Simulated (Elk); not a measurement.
# Absorption and reflection of a 40 nm AgCl film above its computed direct edge

Silver chloride is light-sensitive, and the rate at which a thin layer responds depends on the share of the incident light it absorbs. Adding the intensities of successive passes gives that share quickly but ignores interference. We ask what this ray sum gives for a smooth film on a transparent substrate, what it costs to ignore interference, and which coating would suppress the front reflection.

## From the dielectric function to the film

**Wave in the medium.** In a linear, non-magnetic, isotropic medium, the field at angular frequency $\omega$ obeys

$$\frac{d^2\mathcal{E}}{dz^2}+\frac{\omega^2}{c^2}\,\varepsilon\,\mathcal{E}=0,\qquad \mathcal{E}\propto e^{iN\omega z/c},\qquad N=n+i\kappa=\sqrt{\varepsilon}.$$

A cubic crystal meets the condition of isotropy. Separating $N^2=\varepsilon_1+i\varepsilon_2$ and using $n^2+\kappa^2=|\varepsilon|$ gives

$$n=\sqrt{\frac{|\varepsilon|+\varepsilon_1}{2}},\qquad \kappa=\frac{\varepsilon_2}{2n}.$$

The intensity $|\mathcal{E}|^2$ decays as $e^{-\alpha z}$ with $\alpha=4\pi\kappa/\lambda$, where $\lambda$ is the vacuum wavelength.

**One face.** Continuity of the tangential electric and magnetic fields gives $r=(N_1-N_2)/(N_1+N_2)$, $t=1+r$ and $R=|r|^2$.

**Ray sum.** A share $1-R_1$ enters. With $\tau=e^{-\alpha d}$, the first pass absorbs $1-\tau$ of it and the return pass $R_2\tau(1-\tau)$. A share $R_1R_2\tau^2$ starts the next round trip, so the geometric series gives

$$A=\frac{(1-R_1)(1-\tau)(1+R_2\tau)}{1-R_1R_2\tau^2}.$$

Two things have been dropped: the phases between passes, and the energy flow arising from the overlap of opposite waves in an absorbing medium. The substrate is taken as so thick that nothing returns from its far side.

**Amplitude sum.** Keeping the phases, with $p=e^{4\pi iNd/\lambda}$ for a round trip, gives Airy's formula:

$$r=\frac{r_1+r_2p}{1+r_1r_2p},\qquad T=\frac{n_s|t_1t_2|^2|p|}{|1+r_1r_2p|^2},\qquad A=1-|r|^2-T.$$

**Coating.** For a lossless quarter-wave layer of index $n_c$ on a thick medium, the round-trip factor is $-1$, and the same formula reduces to

$$r=\frac{N-n_c^2}{N+n_c^2}.$$

For small $\kappa$ this vanishes at $n_c=\sqrt n$, with thickness $d_c=\lambda/4n_c$.

## The AgCl film

| quantity | symbol | value | unit | origin |
| --- | --- | --- | --- | --- |
| origin of the cell | $\text{cell}$ | relaxed in a database (semilocal DFT) | – | structure |
| k-point mesh of the calculation | $\mathbf{k}$ | 15×15×15 | – | setting of the run |
| Lorentzian broadening of the spectrum | $\eta$ | 0.1 | eV | setting of the run |
| least direct gap | $E_g^{dir}$ | 2.853 | eV | computed [1] |
| photon energy | $E$ | 3.516 | eV | chosen condition |
| ε₁ at that energy | $\varepsilon_1$ | 7.528 | – | computed [2] |
| ε₂ at that energy | $\varepsilon_2$ | 2.917 | – | computed [2] |
| film thickness | $d$ | 40 | nm | chosen condition |
| refractive index of the substrate | $n_s$ | 1.76 | – | chosen condition |

[1] Computed: Elk 11.2.3, DFT, PBEsol, all-electron APW+lo, Dirac cores, scalar-relativistic bands, ground state.

[2] Computed: Elk 11.2.3, DFT, PBEsol, all-electron APW+lo, Dirac cores, scalar-relativistic bands, independent-particle optical response without local fields.

Constants: $hc$ = 1239.8 eV nm.

Starting structures of one or more of the runs came from the Materials Project. The photon lies 0.663 eV above the computed direct gap.

**Optical constants**

$$\lambda=\frac{hc}{E}=\frac{1239.8\ \text{eV nm}}{3.516\ \text{eV}}=352.6\ \text{nm}$$

$$|\varepsilon|=\sqrt{7.528^2+2.917^2}=8.073$$

$$n=\sqrt{\frac{8.073+7.528}{2}}=2.793,\qquad \kappa=\frac{2.917}{2\times2.793}=0.5222$$

**Absorption depth.** With $1\ \text{cm}=10^7\ \text{nm}$,

$$\alpha=\frac{4\pi\times0.5222}{352.6\ \text{nm}}\times10^7\ \frac{\text{nm}}{\text{cm}}=1.86\times10^5\ \text{cm}^{-1}.$$

The depth $1/\alpha$ is about 54 nm, somewhat more than the film thickness. One pass transmits

$$\tau=\exp\left(-1.86\times10^5\ \text{cm}^{-1}\times40\times10^{-7}\ \text{cm}\right)=0.475.$$

**Faces**

$$R_1=\frac{(2.793-1)^2+0.5222^2}{(2.793+1)^2+0.5222^2}=\frac{3.488}{14.66}=0.238$$

$$R_2=\frac{(2.793-1.760)^2+0.5222^2}{(2.793+1.760)^2+0.5222^2}=\frac{1.340}{21.00}=0.0638$$

**Absorbed share by rays.** A single pass gives

$$A_1=(1-0.238)(1-0.475)=0.400,$$

and all passes give

$$A=\frac{(1-0.238)(1-0.475)(1+0.0638\times0.475)}{1-0.238\times0.0638\times0.475^2}=\frac{0.4122}{0.9966}=0.414.$$

**Coating**

$$n_c=\sqrt{2.793}=1.67,\qquad d_c=\frac{352.6\ \text{nm}}{4\times1.67}=52.8\ \text{nm}$$

Because $\kappa$ is not zero, the cancellation is incomplete. Setting $n_c^2=n$ in the coating formula leaves $r=i\kappa/(2n+i\kappa)$, an intensity of roughly $(\kappa/2n)^2$, just under 1 %. Light returning from the back face also emerges, with an intensity of about $R_2\tau^2$, or roughly 1 %. Depending on their phases, the two waves leave a total reflectance between almost nothing and a few per cent.

**Interference.** The optical thickness in half wavelengths is

$$\frac{2nd}{\lambda}=\frac{2\times2.793\times40}{352.6}=0.634.$$

For the amplitudes, multiplying out the complex fractions gives forms suited to a pocket calculator:

$$r_1=\frac{1-|\varepsilon|-2i\kappa}{(n+1)^2+\kappa^2},\qquad r_2=\frac{|\varepsilon|-n_s^2+2in_s\kappa}{(n+n_s)^2+\kappa^2},$$

$$p=\tau(\cos\varphi+i\sin\varphi),\qquad \varphi=\frac{4\pi nd}{\lambda}\ \text{in radians}.$$

amplitudes for the coherent sum: r = (r₁ + r₂p)/(1 + r₁r₂p), with R = ∣r∣², T = n_s∣t₁t₂∣²∣p∣/∣1 + r₁r₂p∣², t₁ = 1 + r₁, t₂ = 1 + r₂ (from n, κ, d and λ above):

| quantity | real part | imaginary part |
| --- | --- | --- |
| r₁ = (1 − N)/(1 + N) | −0.483 | −0.0712 |
| r₂ = (N − n_s)/(N + n_s) | 0.237 | 0.0875 |
| p = exp(4πiNd/λ) | −0.317 | −0.354 |
| R and T of the film | 0.302 | 0.340 |

In the last row, the two entries are $R$ and $T$, not parts of a complex number. Energy balance gives the coherent absorbed share,

$$A=1-0.302-0.340=0.358.$$

| step | symbol | value | unit |
| --- | --- | --- | --- |
| wavelength | $\lambda$ | 352.6 | nm |
| modulus of ε | $∣\varepsilon∣$ | 8.073 | – |
| refractive index | $n$ | 2.793 | – |
| extinction coefficient | $\kappa$ | 0.5222 | – |
| absorption coefficient | $\alpha$ | 1.86×10⁵ | 1/cm |
| transmission of one pass | $\tau$ | 0.475 | – |
| reflectivity of the front face | $R_1$ | 0.238 | – |
| reflectivity of the back face | $R_2$ | 0.0638 | – |
| absorbed share, single pass | $A_1$ | 0.400 | – |
| absorbed share, all passes added as intensities | $A$ | 0.414 | – |
| index of the ideal coating | $n_c$ | 1.67 | – |
| its thickness | $d_c$ | 52.8 | nm |
| optical thickness of the film in half wavelengths | $2nd/\lambda$ | 0.634 | – |

| quantity | this estimate | held against | unit | estimate less reference |
| --- | --- | --- | --- | --- |
| absorbed share, all passes | 0.414 | 0.358 (a) | – | +0.0560 (+15.6 %) |
| absorbed share, single pass | 0.400 | 0.358 (a) | – | +0.0420 (+11.7 %) |
| front-face reflectivity, against the reflectance of the whole film | 0.238 | 0.302 (a) | – | −0.0640 (−21 %) |

(a) Exact coherent solution for the same film (Airy's formula with the complex index).

## What interference changes

The reference is the exact solution for the same idealised film and the same computed constants. It tests the ray sum, not the description of AgCl.

The ray sum overestimates absorption by 0.056, or 15.6 %. The cause is visible in the reflectance. Since $n_s<n$, the reflections from the two faces tend to add near a quarter-wave thickness and to cancel near a half-wave thickness. The value 0.634 is closer to one half than to one, so they partly add.

In the ray picture, light returning from the back raises the reflectance above $R_1$ by about $(1-R_1)^2R_2\tau^2$, slightly less than 0.01. The coherent reflectance exceeds $R_1$ by 0.064. Interference therefore adds roughly 0.056 to the reflected share, which accounts for nearly all of the lost absorption.

The single-pass estimate is closer only because it omits the absorption on the return pass, which offsets part of the error. At a half-wave thickness, roughly 63 nm here, the reflections oppose each other and the ray sum underestimates absorption instead.

## How far this describes real AgCl

The weak point is the position of the edge. Semilocal functionals commonly place the gaps of ionic halides too low by an electronvolt or more, which exceeds the 0.663 eV margin used here. The chosen photon therefore very probably lies below the direct edge of the real crystal.

AgCl has an indirect gap, so phonon-assisted absorption can remain there, but it is much weaker than direct absorption and is not included in these constants. At this wavelength, the computed $\kappa$, $\alpha$ and absorbed share should not be used as predictions for a real film. Excitons, also absent, would reshape the spectrum near the true direct edge.

The coating is less sensitive. The low computed gap probably makes $n$ too high as well; if $n$ were a fifth lower, $n_c$ would fall by about a tenth and $d_c$ would rise by about a tenth.

## Range of validity

- **Thickness and coherence:** The ray sum holds when the round-trip optical path exceeds the coherence length, or when the optical thickness varies by about half a wavelength or more over the lit area. A smooth film as thin as this one needs Airy's formula. In films only a few nanometres thick, surfaces and confinement alter $\varepsilon$ itself.
- **Temperature:** The formulas remain valid if $\varepsilon$ is taken at the working temperature. Heating broadens the edge and strengthens phonon-assisted absorption.
- **Composition and exposure:** Impurities can add absorption below the edge. Prolonged illumination can form silver particles, after which a description of absorption and scattering by a composite must replace the uniform film.

Wall times in the study that this comes from, which may hold more runs than are used here (Elk, PBEsol, LAPW, AgCl, 2 atoms), all on 4 threads of Intel Xeon Platinum 8488C (Sapphire Rapids), shared host:

| run | k-mesh | runs | wall time |
| --- | --- | --- | --- |
| SCF | 10×10×10 | 4 | 6.2 to 8.3 s each |
| SCF | 15×15×15 | 2 | 9.6 to 11 s each |
| independent-particle spectrum | 15×15×15 | 1 | 8.2 s |

Each time is that of one step. Some steps read the files of earlier runs, which need not all be listed here.
